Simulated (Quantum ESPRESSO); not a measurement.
# NiC2S2N2: parallel and opposed starts

Does NiC2S2N2 prefer parallel or opposed moments, or none?

Calculated with Quantum ESPRESSO 7.5; PBE with U = 6 eV on Ni d (ortho-atomic projectors); plane waves with GBRV 1.5 PBE potentials, no spin-orbit coupling.

**1. Starting point**

The structure is monoclinic, space group C2/m (No. 12). Conventional cell: a = 10.507 Å, b = 3.619 Å, c = 6.163 Å, α = 90.00°, β = 107.51°, γ = 90.00°. Ni has 2 N at 1.98 Å and 4 S at 2.48 Å nearest. Nearest to C lie 1 N at 1.19 Å and 1 S at 1.59 Å. Nearest to S lie 1 C at 1.59 Å and 2 Ni at 2.48 Å. N has 1 C at 1.19 Å and 1 Ni at 1.98 Å nearest. Farther neighbours and most contacts between anions are not listed.

The cell comes from the Crystallography Open Database.

**2. Run 1 (ferro +)**

The signs are those of the starting moments on the seeded atoms, the atoms that are given a moment.

The input, pw.in:

```
&CONTROL
  calculation = 'scf'
  prefix = 'pwscf'
  outdir = './tmp'
  pseudo_dir = './pseudo'
  disk_io = 'nowf'
/
&SYSTEM
  ibrav = 0
  celldm(1) = 8
  nat = 7
  ntyp = 4
  ecutwfc = 40
  ecutrho = 280
  nbnd = 35
  occupations = 'smearing'
  smearing = 'fd'
  degauss = 0.00367493
  nspin = 2
  starting_magnetization(1) = 0.1111
  starting_magnetization(2) = 0
  starting_magnetization(3) = 0
  starting_magnetization(4) = 0
/
&ELECTRONS
  conv_thr = 1.4d-08
  electron_maxstep = 150
  mixing_beta = 0.3
/
ATOMIC_SPECIES
Ni     58.6934 ni_pbe_v1.4.uspp.F.UPF
C      12.0110 c_pbe_v1.2.uspp.F.UPF
S      32.0600 s_pbe_v1.4.uspp.F.UPF
N      14.0070 n_pbe_v1.2.uspp.F.UPF
CELL_PARAMETERS alat
   1.2409595244652   -0.4274194359467    0.0000000000000
   1.2409595244652    0.4274194359467    0.0000000000000
  -0.4379508051840    0.0000000000000    1.3882420918295
ATOMIC_POSITIONS crystal
Ni      0.0000000000    0.0000000000    0.0000000000
C       0.7633000000    0.7633000000    0.2086000000
C       0.2367000000    0.2367000000    0.7914000000
S       0.6222000000    0.6222000000    0.2543000000
S       0.3778000000    0.3778000000    0.7457000000
N       0.8675000000    0.8675000000    0.1699000000
N       0.1325000000    0.1325000000    0.8301000000
K_POINTS automatic
8 8 4 0 0 0
HUBBARD {ortho-atomic}
U Ni-3d 6.0000
```

Run with:

```console
OMP_NUM_THREADS=1 mpirun -n 4 pw.x -nk 4 -in pw.in > pw.out
```

What it wrote:

```text
Program PWSCF v.7.5 starts

     Message from routine setup:
     using ibrav=0 with symmetry is DISCOURAGED, use correct ibrav instead

     K-points division:     npool     =       4
     Subspace diagonalization in iterative solution of the eigenvalue problem:

     G-vector sticks info
     --------------------
     sticks:   dense  smooth     PW     G-vecs:    dense   smooth      PW
     Sum        1507     863    273                59569    25735    4709

     Using Slab Decomposition

     bravais-lattice index     =            0
     lattice parameter (alat)  =       8.0000  a.u.
     unit-cell volume          =     754.0099 (a.u.)^3
     number of atoms/cell      =            7
     number of atomic types    =            4
     number of electrons       =        48.00
     number of Kohn-Sham states=           35
     kinetic-energy cutoff     =      40.0000  Ry
     charge density cutoff     =     280.0000  Ry
     scf convergence threshold =      1.4E-08
     mixing beta               =       0.3000
     number of iterations used =            8  plain     mixing
     Exchange-correlation= SLA  PW   PBE  PBE
                           (   1   4   3   4   0   0   0)
     Hubbard projectors: ortho-atomic
     Hubbard parameters of DFT+U (Dudarev formulation) in eV:
     U(Ni-3d) =  6.0000

     Internal variables: lda_plus_u =T, lda_plus_u_kind = 0

     Internal variables: orbital_resolved =F, hub_pot_fix =F, apply_U = F

     celldm(1)=   8.000000  celldm(2)=   0.000000  celldm(3)=   0.000000
     celldm(4)=   0.000000  celldm(5)=   0.000000  celldm(6)=   0.000000

     crystal axes: (cart. coord. in units of alat)
               a(1) = (   1.240960  -0.427419   0.000000 )
               a(2) = (   1.240960   0.427419   0.000000 )
               a(3) = (  -0.437951   0.000000   1.388242 )

     reciprocal axes: (cart. coord. in units 2 pi/alat)
               b(1) = (  0.402914 -1.169811  0.127108 )
               b(2) = (  0.402914  1.169811  0.127108 )
               b(3) = ( -0.000000  0.000000  0.720335 )

     PseudoPot. # 1 for Ni read from file:
     ni_pbe_v1.4.uspp.F.UPF
     Pseudo is Ultrasoft + core correction, Zval = 18.0
     Generated by new atomic code, or converted to UPF format
     Using radial grid of  865 points,  6 beta functions with:
                l(1) =   0
                l(2) =   0
                l(3) =   1
                l(4) =   1
                l(5) =   2
                l(6) =   2
     Q(r) pseudized with 10 coefficients,  rinner =    0.980   0.980   0.980
                                                       0.980   0.980

     PseudoPot. # 2 for C  read from file:
     c_pbe_v1.2.uspp.F.UPF
     Pseudo is Ultrasoft + core correction, Zval =  4.0
     Generated by new atomic code, or converted to UPF format
     Using radial grid of  721 points,  4 beta functions with:
                l(1) =   0
                l(2) =   0
                l(3) =   1
                l(4) =   1
     Q(r) pseudized with  8 coefficients,  rinner =    1.100   1.100   1.100

     PseudoPot. # 3 for S  read from file:
     s_pbe_v1.4.uspp.F.UPF
     Pseudo is Ultrasoft + core correction, Zval =  6.0
     Generated by new atomic code, or converted to UPF format
     Using radial grid of  907 points,  6 beta functions with:
                l(1) =   0
                l(2) =   0
                l(3) =   1
                l(4) =   1
                l(5) =   2
                l(6) =   2
     Q(r) pseudized with  8 coefficients,  rinner =    1.300   1.300   1.300
                                                       1.300   1.300

     PseudoPot. # 4 for N  read from file:
     n_pbe_v1.2.uspp.F.UPF
     Pseudo is Ultrasoft + core correction, Zval =  5.0
     Generated by new atomic code, or converted to UPF format
     Using radial grid of  729 points,  4 beta functions with:
                l(1) =   0
                l(2) =   0
                l(3) =   1
                l(4) =   1
     Q(r) pseudized with  8 coefficients,  rinner =    0.900   0.900   0.900

     atomic species   valence    mass     pseudopotential
     Ni               18.00    58.69340     Ni( 1.00)
     C                 4.00    12.01100     C ( 1.00)
     S                 6.00    32.06000     S ( 1.00)
     N                 5.00    14.00700     N ( 1.00)

     Starting magnetic structure
     atomic species   magnetization
     Ni              0.111
     C               0.000
     S               0.000
     N               0.000

      4 Sym. Ops., with inversion, found

   Cartesian axes

     site n.     atom                  positions (alat units)
         1        Ni     tau(   1) = (   0.0000000   0.0000000   0.0000000  )
         2        C      tau(   2) = (   1.8030923   0.0000000   0.2895873  )
         3        C      tau(   3) = (   0.2408760   0.0000000   1.0986548  )
         4        S      tau(   4) = (   1.4328791   0.0000000   0.3530300  )
         5        S      tau(   5) = (   0.6110891  -0.0000000   1.0352121  )
         6        N      tau(   6) = (   2.0786569   0.0000000   0.2358623  )
         7        N      tau(   7) = (  -0.0346887   0.0000000   1.1523798  )

     number of k points=    78  Fermi-Dirac smearing, width (Ry)=  0.0037
                       cart. coord. in units 2pi/alat
        k(    1) = (   0.0000000   0.0000000   0.0000000), wk =   0.0039062
        k(    2) = (   0.0000000   0.0000000   0.1800839), wk =   0.0078125
        k(    3) = (   0.0000000   0.0000000  -0.3601677), wk =   0.0039062
        k(    4) = (   0.0503643   0.1462264   0.0158885), wk =   0.0156250
        k(    5) = (   0.0503643   0.1462264   0.1959724), wk =   0.0156250
        [... 73 further k-points ...]

     Dense  grid:    59569 G-vectors     FFT dimensions: (  60,  60,  64)

     Smooth grid:    25735 G-vectors     FFT dimensions: (  45,  45,  48)

     Check: negative core charge=   -0.000004
     Generating pointlists ...
     new r_m :   0.1927 (alat units)  1.5417 (a.u.) for type    1
     new r_m :   0.1158 (alat units)  0.9265 (a.u.) for type    2
     new r_m :   0.1549 (alat units)  1.2395 (a.u.) for type    3
     new r_m :   0.1158 (alat units)  0.9265 (a.u.) for type    4

     Initial potential from superposition of free atoms

     starting charge      45.9998, renormalised to      48.0000

     STARTING HUBBARD OCCUPATIONS:

     =================== HUBBARD OCCUPATIONS ===================
     ------------------------ ATOM    1 ------------------------
     Tr[ns(  1)] (up, down, total) =   5.00000  3.00000  8.00000
     Atomic magnetic moment for atom   1 =   2.00000
     [... lines left out ...]
     Number of occupied Hubbard levels =    8.0000

     Atomic wfc used for Hubbard projectors are orthogonalized

     Starting wfcs are   37 randomized atomic wfcs

     Self-consistent Calculation

     iteration #  1     ecut=    40.00 Ry     beta= 0.30
     Davidson diagonalization with overlap
     ethr =  1.00E-02,  avg # of iterations =  5.4

     =================== HUBBARD OCCUPATIONS ===================
     ------------------------ ATOM    1 ------------------------
     Tr[ns(  1)] (up, down, total) =   4.45452  1.27157  5.72609
     Atomic magnetic moment for atom   1 =   3.18295
     [... lines left out ...]
     Number of occupied Hubbard levels =    5.7261

     total energy              =    -450.92990140 Ry
     estimated scf accuracy    <      10.08851270 Ry

     total magnetization       =     2.37 Bohr mag/cell
     absolute magnetization    =     3.87 Bohr mag/cell

     iteration #  2     ecut=    40.00 Ry     beta= 0.30
     Davidson diagonalization with overlap
     ethr =  1.00E-02,  avg # of iterations =  2.8

     total energy              =    -453.77301887 Ry
     estimated scf accuracy    <      10.17488907 Ry

     total magnetization       =     0.08 Bohr mag/cell
     absolute magnetization    =     0.17 Bohr mag/cell

     iteration #  3     ecut=    40.00 Ry     beta= 0.30
     Davidson diagonalization with overlap
     ethr =  1.00E-02,  avg # of iterations =  2.0

     total energy              =    -454.28352168 Ry
     estimated scf accuracy    <       0.86791998 Ry

     total magnetization       =     1.97 Bohr mag/cell
     absolute magnetization    =     2.06 Bohr mag/cell

     [... further iterations left out ...]

     iteration # 17     ecut=    40.00 Ry     beta= 0.30
     Davidson diagonalization with overlap
     ethr =  8.20E-10,  avg # of iterations =  1.3

     total energy              =    -454.47321741 Ry
     estimated scf accuracy    <       0.00000028 Ry

     total magnetization       =     2.00 Bohr mag/cell
     absolute magnetization    =     2.13 Bohr mag/cell

     iteration # 18     ecut=    40.00 Ry     beta= 0.30
     Davidson diagonalization with overlap
     ethr =  5.80E-10,  avg # of iterations =  1.8

     total energy              =    -454.47321874 Ry
     estimated scf accuracy    <       0.00000011 Ry

     total magnetization       =     2.00 Bohr mag/cell
     absolute magnetization    =     2.13 Bohr mag/cell

     iteration # 19     ecut=    40.00 Ry     beta= 0.30
     Davidson diagonalization with overlap
     ethr =  2.20E-10,  avg # of iterations =  1.3

     total energy              =    -454.47321850 Ry
     estimated scf accuracy    <       0.00000008 Ry

     total magnetization       =     2.00 Bohr mag/cell
     absolute magnetization    =     2.13 Bohr mag/cell

     iteration # 20     ecut=    40.00 Ry     beta= 0.30
     Davidson diagonalization with overlap
     ethr =  1.57E-10,  avg # of iterations =  2.2

     Magnetic moment per site  (integrated on atomic sphere of radius R)
     atom   1 (R=0.193)  charge= 15.3646  magn=  1.5624
     atom   2 (R=0.116)  charge=  1.1017  magn= -0.0023
     atom   3 (R=0.116)  charge=  1.1017  magn= -0.0023
     atom   4 (R=0.155)  charge=  1.6020  magn=  0.0366
     atom   5 (R=0.155)  charge=  1.6020  magn=  0.0366
     atom   6 (R=0.116)  charge=  1.8915  magn=  0.0398
     atom   7 (R=0.116)  charge=  1.8915  magn=  0.0398

     End of self-consistent calculation

     =================== HUBBARD OCCUPATIONS ===================
     ------------------------ ATOM    1 ------------------------
     Tr[ns(  1)] (up, down, total) =   4.94835  3.35410  8.30245
     Atomic magnetic moment for atom   1 =   1.59426
     [... lines left out ...]
     Number of occupied Hubbard levels =    8.3024

     Number of k-points >= 100: set verbosity='high' to print the bands.

     the Fermi energy is     4.8789 ev

!    total energy              =    -454.47321940 Ry
     estimated scf accuracy    <       0.00000001 Ry
     smearing contrib. (-TS)   =      -0.00000000 Ry
     internal energy E=F+TS    =    -454.47321940 Ry

     The total energy is F=E-TS. E is the sum of the following terms:
     one-electron contribution =    -422.70962039 Ry
     hartree contribution      =     227.31048914 Ry
     xc contribution           =     -70.19780800 Ry
     ewald contribution        =    -188.97062051 Ry
     Hubbard energy            =       0.09434037 Ry

     total magnetization       =     2.00 Bohr mag/cell
     absolute magnetization    =     2.13 Bohr mag/cell

     convergence has been achieved in  20 iterations

=------------------------------------------------------------------------------=
   JOB DONE.
=------------------------------------------------------------------------------=
```

It took 70 s on 4 MPI ranks of AMD EPYC 9R45, shared host; peak memory 0.92 GiB.

Spin moment in the atom's sphere by atom:

| atom | spin moment in the atom's sphere (μB) |
| --- | --- |
| Ni1 | 1.56 |
| C2 | 0.00 |
| C3 | 0.00 |
| S4 | 0.04 |
| S5 | 0.04 |
| N6 | 0.04 |
| N7 | 0.04 |

This step gave:

| Item | Value |
| --- | --- |
| smearing term TS | 1.45e-9 eV |
| magnetization | 2 μB |
| absolute magnetization | 2.126 μB |
| final state | ferromagnetic |

Spin density in the ac plane of the conventional cell at fractional y = 0.000, with atoms of Ni and C and S and N within 0.2 Å of it.

Values in e/Å³, 9 rows by 16 columns, each cell a mean:
```
1.3 0.0 0.0 0.0 0.0 0.0 0.0 0.0 0.0 0.0 0.0 0.0 0.0 0.0 0.0 0.5
0.0 0.0 0.0 0.0 0.0 0.0 0.0 0.0 0.0 0.0 0.0 0.0 0.0 0.0 0.0 0.0
0.0 0.0 0.0 0.0 0.0 0.0 0.0 0.0 0.0 0.0 0.0 0.0 0.0 0.0 0.0 0.0
0.0 0.0 0.0 0.0 0.0 0.0 0.0 0.0 0.0 0.0 0.0 0.0 0.0 0.0 0.0 0.0
0.0 0.0 0.0 0.0 0.0 0.0 0.0 0.0 0.0 0.0 0.0 0.0 0.0 0.0 0.0 0.0
0.0 0.0 0.0 0.0 0.0 0.0 0.0 0.0 0.0 0.0 0.0 0.0 0.0 0.0 0.0 0.0
0.0 0.0 0.0 0.0 0.0 0.0 0.0 0.0 0.0 0.0 0.0 0.0 0.0 0.0 0.0 0.0
0.0 0.0 0.0 0.0 0.0 0.0 0.0 0.0 0.0 0.0 0.0 0.0 0.0 0.0 0.1 0.0
1.6 0.0 0.0 0.0 0.0 0.0 0.0 0.0 0.0 0.0 0.0 0.0 0.0 0.0 0.0 1.4
```
Columns run along a (10.5 Å), rows up along c (6.2 Å), edges of the conventional cell, whose origin can differ from the input's. Atoms in or near the plane, at fractional coordinates: Ni at (0.00, 0.00), C at (0.76, 0.21), C at (0.24, 0.79), S at (0.62, 0.25), S at (0.38, 0.75), N at (0.87, 0.17), N at (0.13, 0.83).

Valence density in the ac plane of the conventional cell at fractional y = 0.000, with atoms of Ni and C and S and N within 0.2 Å of it. It is the smooth field of the valence electrons, not physical close to the nuclei.

Ten steps, logarithmic in the rise over the least value, from '0' (0 e/Å³) to '9' (37 e/Å³), each cell a mean:
```
952222111000110000000000000259
522444322212211000000000000135
113545433322221000000000000011
013444434322221000000000000000
012333333322221000000000000000
001111122222210000000000000000
000000001122100000000000000000
000000000111000000000000000000
000000000000000000000000000000
000000000000000000111100000000
000000000000000001222211100000
000000000000000012222222222110
000000000000000022223333344320
000000000000000122223333454421
321000000000000122222233444422
863100000000000011111122333225
983110000000000000000001111149
```
Columns run along a (10.5 Å), rows up along c (6.2 Å), edges of the conventional cell, whose origin can differ from the input's. Atoms in or near the plane, at fractional coordinates: Ni at (0.00, 0.00), C at (0.76, 0.21), C at (0.24, 0.79), S at (0.62, 0.25), S at (0.38, 0.75), N at (0.87, 0.17), N at (0.13, 0.83).

[end of part 1 of 3]

[Logs and program files are shortened in this print: banners, set-up blocks, solver, clock and traceback lines can be left out without a mark of their own.]

[Logs are printed without paths, hosts, clocks, repeated set-up lines and the standing remarks that a program may print on its own settings, such as how far it seeks lower states.]

[Hosts, paths, dates, database ids (printed as entryN), source tags and the programs' standing remarks are cut or masked in the printed files.]

[Where a cell is said to come from a database of computed structures, the database is the Materials Project.]
